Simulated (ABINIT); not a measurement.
**Quasiparticle gap of TlBr (Pm-3m) in ABINIT**

How does a plane-wave GW calculation on TlBr (Pm-3m) run from the first input to the gap?

Calculated with ABINIT 10.8.3; PBE and many-body steps on it, plane waves.

This is a report of a sequence of runs, with most program output left out.

### 1. The starting structure

The structure is cubic, space group Pm-3m (No. 221). The conventional cell has a = 3.980 Å, b = 3.980 Å, c = 3.980 Å, α = 90.00°, β = 90.00°, γ = 90.00°. Tl has 8 Br at 3.45 Å nearest. Nearest to Br lie 8 Tl at 3.45 Å. Farther neighbours and most contacts between anions are not listed.

The cell and positions come from the Crystallography Open Database and are kept as given unless a step says otherwise. Spin-orbit coupling is left out unless a step names it.

### 2. Ground state

This step: ABINIT 10.8.3; DFT, PBE, plane waves, norm-conserving pseudopotentials.

The ground-state density comes first.

Input file run.abi:

```
acell 3*1.0 Angstrom
rprim 
  3.980000000000 0.000000000000 0.000000000000
  0.000000000000 3.980000000000 0.000000000000
  0.000000000000 0.000000000000 3.980000000000
ntypat 2
znucl 81 35
natom 2
typat 1 2
xred 
  0.000000000000 0.000000000000 0.000000000000
  0.500000000000 0.500000000000 0.500000000000
pp_dirpath "pseudos"
pseudos "Tl.upf, Br.upf"
ecut 27
ngkpt 6 6 6
nshiftk 1
shiftk 0 0 0
kptopt 1
chksymbreak 0
nband 15
occopt 1
tolvrs 1e-10
nstep 60
prtwf 0
optforces 0
optstress 0
indata_prefix "in"
outdata_prefix "out"
tmpdata_prefix "tmp"
```

Command:

```console
> OMP_NUM_THREADS=1 mpirun -n 8 abinit run.abi > log
```

The job ended after 5.3 s (8 MPI ranks of Arm Neoverse V2, shared host; peak memory 0.52 GiB; 41 s of CPU time).

Numbers from this step:

```
total energy               : -2084.4287 eV
gap                        : 1.863 eV
k of the valence top       : 0.5, 0, 0
k of the conduction bottom : 0.5, 0, 0
least direct gap           : 1.863 eV
```

The gap is direct, at (0.500, 0.000, 0.000).

### 3. Bands along the symmetry lines

The cheap functional maps the bands first; the places of the edges decide which points the dearer methods must see.

Input file run.abi:

```
acell 3*1.0 Angstrom
rprim 
  3.980000000000 0.000000000000 0.000000000000
  0.000000000000 3.980000000000 0.000000000000
  0.000000000000 0.000000000000 3.980000000000
ntypat 2
znucl 81 35
natom 2
typat 1 2
xred 
  0.000000000000 0.000000000000 0.000000000000
  0.500000000000 0.500000000000 0.500000000000
pp_dirpath "pseudos"
pseudos "Tl.upf, Br.upf"
ecut 27
iscf -2
irdden 1
kptopt 0
nkpt 50
kpt 
  0.00000000 0.00000000 0.00000000
  0.00000000 0.06250000 0.00000000
  0.00000000 0.12500000 0.00000000
  0.00000000 0.18750000 0.00000000
  0.00000000 0.25000000 0.00000000
  0.00000000 0.31250000 0.00000000
  0.00000000 0.37500000 0.00000000
  0.00000000 0.43750000 0.00000000
  0.00000000 0.50000000 0.00000000
  0.06250000 0.50000000 0.00000000
  0.12500000 0.50000000 0.00000000
  0.18750000 0.50000000 0.00000000
  0.25000000 0.50000000 0.00000000
  0.31250000 0.50000000 0.00000000
  0.37500000 0.50000000 0.00000000
  0.43750000 0.50000000 0.00000000
  0.50000000 0.50000000 0.00000000
  0.43750000 0.43750000 0.00000000
  0.37500000 0.37500000 0.00000000
  0.31250000 0.31250000 0.00000000
  0.25000000 0.25000000 0.00000000
  0.18750000 0.18750000 0.00000000
  0.12500000 0.12500000 0.00000000
  0.06250000 0.06250000 0.00000000
  0.00000000 0.00000000 0.00000000
  0.06250000 0.06250000 0.06250000
  0.12500000 0.12500000 0.12500000
  0.18750000 0.18750000 0.18750000
  0.25000000 0.25000000 0.25000000
  0.31250000 0.31250000 0.31250000
  0.37500000 0.37500000 0.37500000
  0.43750000 0.43750000 0.43750000
  0.50000000 0.50000000 0.50000000
  0.43750000 0.50000000 0.43750000
  0.37500000 0.50000000 0.37500000
  0.31250000 0.50000000 0.31250000
  0.25000000 0.50000000 0.25000000
  0.18750000 0.50000000 0.18750000
  0.12500000 0.50000000 0.12500000
  0.06250000 0.50000000 0.06250000
  0.00000000 0.50000000 0.00000000
  0.50000000 0.50000000 0.50000000
  0.50000000 0.50000000 0.43750000
  0.50000000 0.50000000 0.37500000
  0.50000000 0.50000000 0.31250000
  0.50000000 0.50000000 0.25000000
  0.50000000 0.50000000 0.18750000
  0.50000000 0.50000000 0.12500000
  0.50000000 0.50000000 0.06250000
  0.50000000 0.50000000 0.00000000
istwfk *1
nband 17
nbdbuf 2
tolwfr 1e-08
nstep 40
prtwf 0
prtvol 0
indata_prefix "in"
outdata_prefix "out"
tmpdata_prefix "tmp"
```

Run time: 5.7 s. Hardware: 8 MPI ranks; peak memory 0.49 GiB.

Numbers from this step:

```
gap                        : 1.863 eV
k of the valence top       : 0, 0.5, 0
k of the conduction bottom : 0, 0.5, 0
least direct gap           : 1.863 eV
```

The gap is 1.863 eV, as in the run before at this level.

The electronic bands at the labelled points (eV, zero at the top of the highest filled band):

```tsv
point	band 7	band 8	band 9	band 10	band 11	band 12	band 13	band 14
Γ	-4.65	-1.30	-1.30	-1.30	7.02	7.02	7.23	7.23
halfway	-5.10	-1.06	-1.06	-0.92	4.08	6.49	6.49	7.40
X	-5.53	-0.80	-0.80	0.00	1.86	5.77	5.77	8.04
halfway	-5.00	-2.09	-1.12	-0.76	3.40	5.11	6.39	8.69
M	-3.75	-2.92	-2.92	-0.71	4.88	4.88	7.39	7.70
halfway	-4.99	-2.18	-0.91	-0.37	3.63	5.45	6.50	8.66
Γ	-4.65	-1.30	-1.30	-1.30	7.02	7.02	7.23	7.23
halfway	-4.73	-1.84	-1.84	-0.57	4.45	4.45	4.91	10.01
R	-2.76	-1.92	-1.92	-1.92	2.15	2.15	2.15	12.81
halfway	-4.47	-2.06	-1.43	-1.39	3.49	3.65	5.83	9.77
X	-5.53	-0.80	-0.80	0.00	1.86	5.77	5.77	8.04
jump to R	-2.76	-1.92	-1.92	-1.92	2.15	2.15	2.15	12.81
halfway	-3.34	-2.49	-2.49	-1.38	3.42	3.42	4.13	9.71
M	-3.75	-2.92	-2.92	-0.71	4.88	4.88	7.39	7.70
```

### 4. Empty states on the mesh, 4×4×4 mesh, 225 bands

The sums over transitions need many empty states on a uniform mesh; this step solves for them.

Input file run.abi:

```
acell 3*1.0 Angstrom
rprim 
  3.980000000000 0.000000000000 0.000000000000
  0.000000000000 3.980000000000 0.000000000000
  0.000000000000 0.000000000000 3.980000000000
ntypat 2
znucl 81 35
natom 2
typat 1 2
xred 
  0.000000000000 0.000000000000 0.000000000000
  0.500000000000 0.500000000000 0.500000000000
pp_dirpath "pseudos"
pseudos "Tl.upf, Br.upf"
ecut 27
ngkpt 4 4 4
nshiftk 1
shiftk 0 0 0
kptopt 1
chksymbreak 0
irdden 1
istwfk *1
nband 225
prtvol 0
optdriver 6
gwr_task "HDIAGO"
paral_kgb 0
occopt 1
indata_prefix "in"
outdata_prefix "out"
tmpdata_prefix "tmp"
```

It took 33 s on 8 MPI ranks; peak memory 4 GiB; 4.3 min of CPU time.

Numbers from this step:

| Property | Result |
| --- | --- |
| gap | 1.863 eV |
| k of the valence top | 0.5, 0, 0 |
| k of the conduction bottom | 0.5, 0, 0 |
| least direct gap | 1.863 eV |
| k points computed | 10 |
| lowest point of the top converged band, above the valence top | 119.4476 eV |

On this mesh the gap is 1.863 eV.

### 5. Screening, 4×4×4 mesh, 217 bands, screening to 190.5 eV

The RPA dielectric matrix is built and inverted for each q.

This step: RPA screening on PBE, plane waves, norm-conserving pseudopotentials.

Edit run.abi of step 4 so:

```diff
@@ -20,10 +20,11 @@
 chksymbreak 0
-irdden 1
 istwfk *1
-nband 225
-prtvol 0
-optdriver 6
-gwr_task "HDIAGO"
-paral_kgb 0
 occopt 1
+irdwfk 1
+optdriver 3
+nband 217
+ecuteps 7
+inclvkb 2
+awtr 1
+symchi 1
 indata_prefix "in"
```

Elapsed: 41 s, on 8 MPI ranks; peak memory 1.7 GiB; 5.5 min of CPU time.

Numbers from this step:

| Property | Result |
| --- | --- |
| ε∞ with local fields, on this mesh, along the program's q direction | 6.530 |
| the same without local fields | 7.709 |
| plasma frequency | 20.91 eV |
| plane waves in the screening matrix | 389 |

Local fields lower ε∞ by 15 %. On a Γ-centred mesh this coarse the value itself is usually too large, while a short band sum pulls it down.

### 6. Self-energy, 4×4×4 mesh, 217 bands, screening to 190.5 eV

The self-energy is evaluated for the states that the input lists, and the levels follow from it, in one-shot runs by the linearised quasiparticle equation.

This step: G0W0 on PBE, plane waves, norm-conserving pseudopotentials.

Edit run.abi of step 5 so:

```diff
@@ -23,8 +23,17 @@
 irdwfk 1
-optdriver 3
+optdriver 4
 nband 217
+gwcalctyp 0
+ecutsigx 27
+symsigma 1
+nkptgw 2
+kptgw 
+  0.5000000000 0.0000000000 0.0000000000
+  0.0000000000 0.0000000000 0.0000000000
+bdgw 
+  8 13
+  8 12
 ecuteps 7
-inclvkb 2
-awtr 1
-symchi 1
+irdscr 1
+ppmodel 1
 indata_prefix "in"
```

It took 28 s on 8 MPI ranks; peak memory 2.2 GiB.

This step gave:

| Quantity | Value |
| --- | --- |
| G0W0 gap on the points computed | 2.866 eV |
| starting gap on the mesh | 1.863 eV |
| k of the valence top | 0.5, 0, 0 |
| k of the conduction bottom | 0.5, 0, 0 |
| Z at the valence top | 0.794 |
| Z at the conduction bottom | 0.822 |
| least direct G0W0 gap on the computed points | 2.866 eV |

The gap on the mesh goes from 1.86 eV to 2.87 eV, a correction of +1.00 eV.

Limits: finite bands, cutoff and mesh; exchange with frozen shells missing; no spin-orbit coupling; coarse k mesh. v1 is the top filled band, c1 the lowest empty one. The levels before and after the correction (eV, zero at the valence-band top of each column):

```tsv
	conduction bottom	valence top
Kohn-Sham	1.86	0.00
G0W0	2.87	0.00
```

```tsv
	level	energy (eV)
Kohn-Sham	(0.5 0 0) v3-v2	-0.799
Kohn-Sham	(0.5 0 0) v1	0.000
Kohn-Sham	(0.5 0 0) c1	1.863
Kohn-Sham	(0.5 0 0) c2-c3	5.773
G0W0	(0.5 0 0) v3-v2	-0.710
G0W0	(0.5 0 0) v1	0.000
G0W0	(0.5 0 0) c1	2.866
G0W0	(0.5 0 0) c2-c3	6.948
```

### 7. Where the time went

Times are wall times on 8 MPI ranks of Arm Neoverse V2, shared host, good to a factor of about two.

```tsv
step	time	share	memory (GiB)
ground state	5.3 s	5 %	0.52
bands along the symmetry lines	5.7 s	5 %	0.49
empty states on the mesh	33 s	29 %	4.0
screening	41 s	37 %	1.7
self-energy	28 s	25 %	2.2
```

### 8. What came out

| Item | Value |
| --- | --- |
| PBE gap | 1.86 eV, direct |
| G0W0 gap on the mesh | 2.87 eV |
| GW settings | 4×4×4 mesh, 217 bands, screening to 190.5 eV, Godby-Needs plasmon pole |
| known limits | not at the basis limit; exchange with frozen shells missing; no spin-orbit coupling; coarse k mesh |

G0W0 moves the gap on the mesh from 1.86 eV to 2.87 eV (+1.00 eV), with Z of 0.79 and 0.82 at the edges. Local fields lower the RPA ε∞ on this mesh from 7.71 to 6.53; a Γ-centred mesh this coarse tends to raise both, most where the direct gap is narrow, while a short band sum lowers them. Only 2 of the mesh's irreducible points were corrected, so a valley elsewhere could overtake. Bands and cutoff are finite, so the gap is not at the basis limit. The miss can reach some tenths of an eV and take either sign; the mesh is an error of its own. In the G0W0 run levels were corrected at 2 k points alone, so a gap called «on the mesh» is the least over those, and an edge elsewhere would be missed. The 4×4×4 mesh is coarse for this cell, which bears on the long-range parts of exchange and screening. Where an edge is built on 6p states of lead, bismuth or thallium, scalar-relativistic gaps usually stand too wide, by a few tenths to over one eV. The norm-conserving file of at least one element keeps a d shell over frozen s and p shells of the same row. Exchange with those shells is missing from the self-energy, an error of 0.3 to 0.9 eV in cases checked, whose sign depends on which edge lies on those atoms. The many-body steps are scalar-relativistic: spin-orbit coupling is not in them.

[Paths, hosts, dates, memory and timing lines, banners, echoed tables and standing remarks are left out of the program output.]

[Logs are printed without paths, hosts, clocks, repeated set-up lines and the standing remarks that a program may print on its own settings, such as how far it seeks lower states.]

[Runs of the session that timed out or met a known fault of the program may be left out.]

[Hosts, paths, dates, database ids (printed as entryN), source tags and the programs' standing remarks are cut or masked in the printed files.]

[G0W0 gaps are taken among the corrected bands and points alone; a level outside them can change the order at an edge.]

[Where the unnamed code stands beside ABINIT at settings called matched, ABINIT's density can come from a denser mesh and the files from another edition; pairs whose starting gaps differed by over 0.03 eV were left out, so agreement reads better than it is.]
